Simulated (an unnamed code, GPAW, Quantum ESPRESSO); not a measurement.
# Bands by layer and vacuum level of monolayer TaSeS, part 5 of 7

Wanted: the bands by layer, the work function or ionisation potential, and valence spectra of monolayer TaSeS.

unnamed code, Quantum ESPRESSO 7.5 and GPAW 26.7.0; DFT, PBEsol, plane-wave PAW, default files, scalar-relativistic (the session's first sound run).

So far, work function, upper face (eV): step 3 (relaxation, PBEsol) 5.04; step 4 (layer-resolved bands, DOS and potential, PBEsol) 5.04; step 5 (with spin–orbit coupling, PBEsol spin-orbit) 5.04; step 7 (Quantum ESPRESSO: planar potential) 5.03.

## 8. Projected DOS and spectra

Level of this step: DFT, PBEsol, plane waves, ultrasoft GBRV pseudopotentials, scalar-relativistic (Quantum ESPRESSO).

projwfc.x splits the states by atom and shell, which the spectra need, since each shell has its own cross section.

projwfc.in

```
&projwfc
  prefix = 'pes'
  outdir = './tmp'
  filpdos = 'pes'
  ngauss = 0
  degauss = 0.01102
  DeltaE = 0.05
  Emin = -29.84
  Emax = 12.16
/
```

On the command line:

```
OMP_NUM_THREADS=1 mpirun -n 4 projwfc.x -in projwfc.in > projwfc.out
```

Output:

```text
[banner, memory and clock lines left out]
Program PROJWFC v.7.5 starts

          URL

     ./tmp/pes.save/

     IMPORTANT: XC functional enforced from input :
     Exchange-correlation= PBESOL
                           (   1   4  10   8   0   0   0)
     Any further DFT definition will be discarded
     Please, verify this is what you really want

     negative rho (up, down):  4.799E-02 4.799E-02

     Adding external electric field

     Computed dipole along edir(3) :
        Dipole               -0.0396 Ry au,         -0.1007 Debye
        Dipole field         -0.0004 Ry au,

        Potential amp.        0.0262 Ry
        Total length         33.0357 bohr

     Adding external electric field

     Computed dipole along edir(3) :
        Dipole               -0.0396 Ry au,         -0.1007 Debye
        Dipole field         -0.0004 Ry au,

        Potential amp.        0.0262 Ry
        Total length         33.0357 bohr

     Gaussian broadening (read from input): ngauss,degauss=   0    0.011020

     Calling projwave ....
     one sub-group per band group will be used

     linear algebra parallelized on   4 procs

  Problem Sizes
  natomwfc =           21
  nx       =           11
  nbnd     =           21
  nkstot   =          148
  npwx     =         1400
  nkb      =           61

     Atomic states used for projection
     (read from pseudopotential files):

     state #   1: atom   1 (S  ), wfc  1 (l=0 m= 1)
     state #   2: atom   1 (S  ), wfc  2 (l=1 m= 1)
     state #   3: atom   1 (S  ), wfc  2 (l=1 m= 2)
     state #   4: atom   1 (S  ), wfc  2 (l=1 m= 3)
     state #   5: atom   2 (Ta ), wfc  1 (l=0 m= 1)
     state #   6: atom   2 (Ta ), wfc  2 (l=1 m= 1)
     state #   7: atom   2 (Ta ), wfc  2 (l=1 m= 2)
     state #   8: atom   2 (Ta ), wfc  2 (l=1 m= 3)
     state #   9: atom   2 (Ta ), wfc  3 (l=2 m= 1)
     state #  10: atom   2 (Ta ), wfc  3 (l=2 m= 2)
     state #  11: atom   2 (Ta ), wfc  3 (l=2 m= 3)
     state #  12: atom   2 (Ta ), wfc  3 (l=2 m= 4)
     state #  13: atom   2 (Ta ), wfc  3 (l=2 m= 5)
     state #  14: atom   2 (Ta ), wfc  4 (l=0 m= 1)
     state #  15: atom   2 (Ta ), wfc  5 (l=1 m= 1)
     state #  16: atom   2 (Ta ), wfc  5 (l=1 m= 2)
     state #  17: atom   2 (Ta ), wfc  5 (l=1 m= 3)
     state #  18: atom   3 (Se ), wfc  1 (l=0 m= 1)
     state #  19: atom   3 (Se ), wfc  2 (l=1 m= 1)
     state #  20: atom   3 (Se ), wfc  2 (l=1 m= 2)
     state #  21: atom   3 (Se ), wfc  2 (l=1 m= 3)

 k =   0.0000000000  0.0000000000  0.0000000000
==== e(   1) =   -68.70748 eV ====
     psi = 0.977*[#   5]+0.007*[#  19]+0.006*[#   2]+0.005*[#  14]+0.002*[#   9]
          +0.001*[#   1]+0.001*[#  18]
    |psi|^2 = 1.000
==== e(   2) =   -35.13233 eV ====
     psi = 0.943*[#   8]+0.039*[#   7]+0.014*[#  17]+0.002*[#   4]+0.001*[#  21]

    |psi|^2 = 1.000
==== e(   3) =   -35.13233 eV ====
     psi = 0.943*[#   7]+0.039*[#   8]+0.014*[#  16]+0.002*[#   3]+0.001*[#  20]

    |psi|^2 = 1.000
==== e(   4) =   -35.13014 eV ====
     psi = 0.981*[#   6]+0.007*[#  15]+0.004*[#   1]+0.003*[#  19]+0.003*[#  18]
          +0.002*[#   2]
    |psi|^2 = 1.000
==== e(   5) =   -14.61272 eV ====
     psi = 0.381*[#  14]+0.348*[#  18]+0.239*[#   1]+0.009*[#   5]+0.008*[#  19]
          +0.007*[#   2]+0.006*[#  15]
    |psi|^2 = 0.999
==== e(   6) =   -13.23855 eV ====
     psi = 0.364*[#   1]+0.346*[#  15]+0.263*[#  18]+0.014*[#   6]+0.006*[#  14]
          +0.003*[#   2]+0.002*[#   9]
    |psi|^2 = 0.999
==== e(   7) =    -5.99504 eV ====
     psi = 0.290*[#   9]+0.284*[#   2]+0.248*[#  19]+0.060*[#   1]+0.048*[#  14]
          +0.046*[#  18]+0.012*[#   5]+0.003*[#  15]
    |psi|^2 = 0.991
==== e(   8) =    -3.59873 eV ====
     psi = 0.398*[#  13]+0.318*[#   3]+0.118*[#  10]+0.108*[#  20]+0.021*[#  12]
          +0.017*[#   4]+0.006*[#  11]+0.006*[#  21]
    |psi|^2 = 0.993
==== e(   9) =    -3.59873 eV ====
     psi = 0.398*[#  12]+0.318*[#   4]+0.118*[#  11]+0.108*[#  21]+0.021*[#  13]
          +0.017*[#   3]+0.006*[#  10]+0.006*[#  20]
    |psi|^2 = 0.993
==== e(  10) =    -2.42827 eV ====
     psi = 0.555*[#  19]+0.395*[#   2]+0.023*[#  15]+0.010*[#   9]+0.004*[#   1]
          +0.004*[#   6]+0.002*[#  14]
    |psi|^2 = 0.993
==== e(  11) =    -0.24372 eV ====
     psi = 0.298*[#  20]+0.263*[#  21]+0.206*[#   3]+0.183*[#   4]+0.013*[#  13]
          +0.011*[#  12]+0.008*[#  16]+0.007*[#  17]
    |psi|^2 = 0.991
==== e(  12) =    -0.24372 eV ====
     psi = 0.298*[#  21]+0.263*[#  20]+0.206*[#   4]+0.183*[#   3]+0.013*[#  12]
          +0.011*[#  13]+0.008*[#  17]+0.007*[#  16]
    |psi|^2 = 0.991
==== e(  13) =     0.20735 eV ====
     psi = 0.473*[#  11]+0.242*[#  12]+0.158*[#  10]+0.081*[#  13]+0.015*[#  21]
          +0.005*[#  20]+0.004*[#   4]+0.001*[#   3]
    |psi|^2 = 0.980
==== e(  14) =     0.20735 eV ====
     psi = 0.473*[#  10]+0.242*[#  13]+0.158*[#  11]+0.081*[#  12]+0.015*[#  20]
          +0.005*[#  21]+0.004*[#   3]+0.001*[#   4]
    |psi|^2 = 0.980
==== e(  15) =     0.52887 eV ====
     psi = 0.635*[#   9]+0.212*[#   2]+0.079*[#  19]+0.015*[#  18]+0.004*[#   1]
          +0.004*[#  14]+0.001*[#  15]
    |psi|^2 = 0.951
==== e(  16) =     4.06350 eV ====
     psi = 0.188*[#  14]+0.052*[#  18]+0.049*[#   1]+0.027*[#  19]+0.020*[#   9]
          +0.014*[#   2]
    |psi|^2 = 0.351
[...]
+0.038*[#   3]+0.031*[#  13]+0.031*[#  10]
[...]
+0.038*[#   4]+0.031*[#  12]+0.031*[#  11]
[...]
+0.010*[#   2]+0.006*[#   9]
[...]
+0.002*[#   9]+0.002*[#  14]
[...]
k =   0.0000000000  0.0962250449  0.0000000000
[...]
+0.001*[#  14]
[...]
+0.001*[#  21]
[...]
psi = 0.981*[#   7]+0.015*[#  16]+0.002*[#   3]+0.001*[#  20]
[...]
+0.002*[#   2]+0.001*[#   8]
[...]
+0.007*[#   2]+0.007*[#  19]+0.006*[#  15]+0.002*[#  21]+0.001*[#   4]

[...]
+0.006*[#  14]+0.003*[#   2]+0.003*[#  12]+0.002*[#   9]
[...]
+0.046*[#  18]+0.011*[#   5]+0.002*[#  15]+0.001*[#  17]
[...]
+0.059*[#  19]+0.022*[#  15]+0.002*[#  17]+0.001*[#  14]+0.001*[#   9]
          +0.001*[#   1]
[...]
+0.009*[#  15]+0.007*[#   9]+0.005*[#   6]+0.002*[#  11]
[...]
+0.021*[#  14]+0.016*[#  18]+0.011*[#   1]+0.006*[#  17]+0.005*[#  19]
          +0.001*[#   2]+0.001*[#   8]
[...]
+0.001*[#   7]
[...]
+0.004*[#  15]+0.002*[#  17]
[...]
+0.076*[#  19]+0.052*[#   4]+0.016*[#  17]+0.006*[#  18]+0.004*[#  15]
          +0.003*[#  14]+0.001*[#   1]
[...]
+0.005*[#   9]
[...]
+0.006*[#   2]
[...]
+0.018*[#  19]+0.005*[#  18]+0.004*[#  11]+0.001*[#   5]
[...]
k =   0.0000000000  0.2886751346  0.0000000000
[...]
+0.001*[#   4]+0.001*[#   9]+0.001*[#  18]
[...]
psi = 0.979*[#   7]+0.015*[#  16]+0.004*[#   3]+0.002*[#  20]
[...]
+0.002*[#  19]
[...]
+0.004*[#   2]+0.004*[#   4]+0.004*[#  19]
[...]
+0.001*[#   4]
[...]
+0.010*[#  11]+0.007*[#   5]+0.005*[#  17]+0.001*[#   8]
[...]
+0.012*[#  18]+0.009*[#  14]+0.006*[#   8]+0.002*[#   5]
[...]
k =   0.0000000000  0.3849001794  0.0000000000
[...]
+0.002*[#   1]+0.002*[#   4]+0.001*[#  18]+0.001*[#  21]
[...]
psi = 0.978*[#   7]+0.014*[#  16]+0.004*[#   3]+0.003*[#  20]
[...]
+0.003*[#   2]+0.003*[#  19]+0.003*[#   4]+0.001*[#   9]
[...]
+0.002*[#   5]+0.001*[#  14]+0.001*[#  12]+0.001*[#  15]
[...]
psi = 0.736*[#  13]+0.097*[#  10]+0.094*[#  20]+0.060*[#   3]
[...]
k =   0.0000000000  0.4811252243  0.0000000000
[...]
psi = 0.978*[#   7]+0.014*[#  16]+0.005*[#   3]+0.003*[#  20]
[...]
psi = 0.980*[#   6]+0.007*[#   4]+0.007*[#  21]+0.002*[#  15]
[...]
+0.010*[#   1]+0.005*[#   8]+0.004*[#   6]+0.003*[#  14]
[...]
+0.006*[#  14]+0.004*[#   8]+0.004*[#   6]+0.002*[#   9]
[...]
psi = 0.884*[#  13]+0.062*[#  10]+0.028*[#  20]+0.017*[#   3]
[...]
k =   0.0000000000 -0.5773502691  0.0000000000
[...]
psi = 0.978*[#   7]+0.013*[#  16]+0.005*[#   3]+0.004*[#  20]
[...]
psi = 0.979*[#   6]+0.008*[#   4]+0.007*[#  21]+0.004*[#  15]
[...]
psi = 0.942*[#  13]+0.052*[#  10]
[...]
k =   0.0833333333  0.0481125224  0.0000000000
[...]
+0.046*[#  18]+0.011*[#   5]+0.002*[#  15]+0.001*[#  16]
[...]
+0.086*[#  21]+0.035*[#  10]+0.029*[#  20]+0.003*[#  17]
[...]
+0.063*[#   3]+0.059*[#  10]+0.051*[#  13]+0.003*[#  17]
[...]
+0.004*[#  10]+0.003*[#  13]+0.002*[#   3]+0.001*[#  11]
[...]
+0.002*[#  10]+0.002*[#   9]+0.002*[#  20]+0.002*[#  12]
[...]
k =   0.0833333333  0.1443375673  0.0000000000
[...]
k =   0.0833333333  0.2405626121  0.0000000000
[...]
k =   0.0833333333  0.3367876570  0.0000000000
[...]
k =   0.0833333333  0.4330127018  0.0000000000
[...]
k =   0.0833333333  0.5292377467  0.0000000000
[...]
psi = 0.979*[#   6]+0.008*[#   4]+0.007*[#  21]+0.004*[#  15]
[...]
k =   0.0833333333 -0.5292377467  0.0000000000
[...]
psi = 0.979*[#   6]+0.008*[#   4]+0.007*[#  21]+0.004*[#  15]
[...]
k =   0.0833333333 -0.4330127018  0.0000000000
[...]
k =   0.0833333333 -0.3367876570  0.0000000000
[...]
k =   0.0833333333 -0.2405626121  0.0000000000
[...]
k =   0.0833333333 -0.1443375673  0.0000000000
[...]
k =   0.0833333333 -0.0481125224  0.0000000000
[...]
==== e(   3) =
[... cut ...]

[...]
+0.003*[#  14]+0.003*[#   2]+0.001*[#   8]+0.001*[#  19]
[...]
+0.003*[#  18]+0.003*[#   1]+0.001*[#   7]+0.001*[#   8]
[...]
+0.003*[#  10]+0.002*[#   7]+0.001*[#   8]+0.001*[#   9]
[...]
k =   0.4166666667  0.6254627915  0.0000000000
[...]
+0.003*[#  14]+0.003*[#   2]+0.001*[#   8]+0.001*[#  19]
[...]
+0.003*[#  18]+0.003*[#   1]+0.001*[#   7]+0.001*[#   8]
[...]
+0.003*[#  10]+0.002*[#   7]+0.001*[#   8]+0.001*[#   9]
[...]
+0.003*[#  10]
[...]
+0.001*[#  15]
[...]
+0.001*[#  20]
[...]
k =   0.4166666667  0.7216878364  0.0000000000
[...]
+0.001*[#  20]
[...]
+0.003*[#  21]
[...]
+0.002*[#  19]+0.001*[#   8]
[...]
+0.003*[#   1]+0.002*[#  18]+0.001*[#   8]
[...]
+0.003*[#  18]+0.002*[#   8]+0.001*[#   9]+0.001*[#  13]
[...]
+0.002*[#  15]+0.002*[#  11]+0.001*[#   7]
[...]
+0.003*[#  17]+0.002*[#   6]+0.001*[#   7]
[...]
+0.005*[#  12]+0.002*[#  13]
[...]
+0.004*[#   7]+0.004*[#   6]+0.002*[#   8]
[...]
+0.002*[#  16]+0.001*[#  18]
[...]
+0.004*[#   2]+0.002*[#  19]+0.001*[#   5]
[...]
+0.003*[#  17]+0.002*[#  16]
[...]
+0.006*[#   5]+0.002*[#   1]
[...]
+0.004*[#   9]+0.002*[#   5]+0.001*[#   2]
[...]
+0.052*[#  13]+0.049*[#  11]+0.043*[#  16]+0.041*[#   4]+0.020*[#  12]
          +0.015*[#  17]+0.014*[#   3]+0.013*[#  21]+0.012*[#  15]+0.012*[#  18]
          +0.009*[#  20]+0.003*[#   5]
[...]
==== e(  20) =     7.93393 eV ====
     psi = 0.211*[#  17]+0.080*[#  16]+0.016*[#  21]+0.015*[#  15]+0.013*[#   1]
          +0.007*[#  10]+0.005*[#  20]+0.004*[#   9]+0.004*[#  11]+0.003*[#   2]
          +0.003*[#   8]+0.002*[#  13]+0.002*[#  19]+0.002*[#  12]+0.001*[#   5]
          +0.001*[#  18]
    |psi|^2 = 0.371
==== e(  21) =     8.34684 eV ====
     psi = 0.094*[#  16]+0.052*[#  17]+0.023*[#   4]+0.008*[#  14]+0.008*[#  11]
          +0.008*[#   1]+0.008*[#   3]+0.008*[#  12]+0.007*[#  18]+0.005*[#  13]
          +0.005*[#  20]+0.004*[#  21]+0.003*[#   2]+0.003*[#  10]+0.002*[#   9]
          +0.001*[#  19]
    |psi|^2 = 0.240

 k =   0.4166666667 -0.3367876570  0.0000000000
==== e(   1) =   -68.69835 eV ====
     psi = 0.971*[#   5]+0.007*[#  14]+0.005*[#   3]+0.004*[#  17]+0.004*[#  20]
          +0.003*[#  13]+0.002*[#   4]+0.002*[#  21]
    |psi|^2 = 1.000
==== e(   2) =   -35.34715 eV ====
     psi = 0.701*[#   7]+0.270*[#   8]+0.007*[#  16]+0.006*[#   2]+0.005*[#  19]
          +0.003*[#   1]+0.003*[#  17]+0.002*[#  18]+0.001*[#   3]
    |psi|^2 = 1.000
==== e(   3) =   -35.19254 eV ====
     psi = 0.706*[#   8]+0.272*[#   7]+0.008*[#  17]+0.004*[#   4]+0.003*[#  16]
          +0.003*[#  21]+0.001*[#   3]
    |psi|^2 = 1.000
==== e(   4) =   -35.08506 eV ====
     psi = 0.979*[#   6]+0.006*[#   3]+0.005*[#  20]+0.004*[#  15]+0.002*[#   4]
          +0.002*[#  21]
    |psi|^2 = 1.000
==== e(   5) =   -13.12471 eV ====
     psi = 0.409*[#  18]+0.315*[#   1]+0.109*[#  10]+0.055*[#  13]+0.038*[#  11]
          +0.029*[#  14]+0.018*[#  12]+0.012*[#  17]+0.004*[#  15]+0.003*[#   2]
          +0.002*[#  16]+0.002*[#  19]+0.001*[#   5]
    |psi|^2 = 1.000
==== e(   6) =   -12.62187 eV ====
     psi = 0.399*[#   1]+0.340*[#  18]+0.147*[#  16]+0.055*[#  17]+0.020*[#  15]
          +0.012*[#  11]+0.009*[#   7]+0.005*[#  12]+0.003*[#   8]+0.002*[#   2]
          +0.002*[#  14]+0.001*[#  13]
    |psi|^2 = 0.999
==== e(   7) =    -6.349
```

This step gave:

```
share of occupied states in no projected shell : 0.0068 of the occupied states in the window
```

This run's widths, added to any smearing of the DOS itself: Gaussian 0.2 eV, Lorentzian 0.2 eV plus 0.05 an eV of depth. Table of intensity by binding energy, zero at the Fermi level; values in % of the maximum within 13 eV:

| binding energy (eV) | 21.2 eV | 40.8 eV | 60 eV | 1486.7 eV | 9251.7 eV |
| --- | --- | --- | --- | --- | --- |
| -1 | 1.65 | 1.81 | 1.61 | 1.82 | 1.15 |
| 0 | 22.7 | 31.4 | 24.0 | 24.3 | 14.9 |
| 1 | 24.3 | 29.2 | 23.8 | 25.7 | 15.4 |
| 2 | 47.1 | 30.7 | 33.3 | 46.8 | 25.2 |
| 3 | 52.1 | 39.4 | 41.3 | 53.4 | 30.9 |
| 4 | 89.6 | 88.7 | 89.0 | 90.3 | 52.6 |
| 5 | 63.8 | 56.8 | 58.6 | 65.4 | 40.1 |
| 6 | 31.4 | 29.6 | 30.8 | 34.6 | 24.5 |
| 7 | 6.45 | 6.24 | 6.41 | 7.39 | 5.36 |
| 8 | 1.89 | 2.08 | 2.23 | 2.79 | 2.34 |
| 9 | 1.02 | 1.44 | 1.63 | 2.29 | 2.28 |
| 10 | 0.652 | 1.47 | 1.78 | 2.80 | 3.18 |
| 11 | 0.459 | 2.27 | 2.92 | 4.96 | 6.09 |
| 12 | - | 6.60 | 8.82 | 15.5 | 19.7 |
| 13 | - | 34.9 | 46.1 | 81.4 | 103 |
| 14 | - | 13.2 | 18.1 | 35.7 | 49.6 |
| 15 | - | 3.64 | 5.23 | 10.6 | 15.1 |
| 16 | - | 1.38 | 1.87 | 3.53 | 4.78 |

Spectra as before, but with a recipe of its own (widths, and in some runs the light), which changes peak heights and what is resolved: Gaussian 0.2 eV, Lorentzian 0.2 eV plus 0.05 times the binding energy, linear light, analyser at 30°, emission 30° from the normal, Fermi edge at 77 K; some photon energies differ too.

(Continued in part 6 of 7.)

[Logs are printed without paths, hosts, clocks, repeated set-up lines and the standing remarks that a program may print on its own settings, such as how far it seeks lower states.]

[Hosts, paths, dates, database ids (printed as entryN), source tags and the programs' standing remarks are cut or masked in the printed files.]

[Maps of the electrostatic potential energy from the unnamed code leave out the sawtooth potential of an applied field or a dipole correction, so their vacuum need not be flat; work functions include it.]
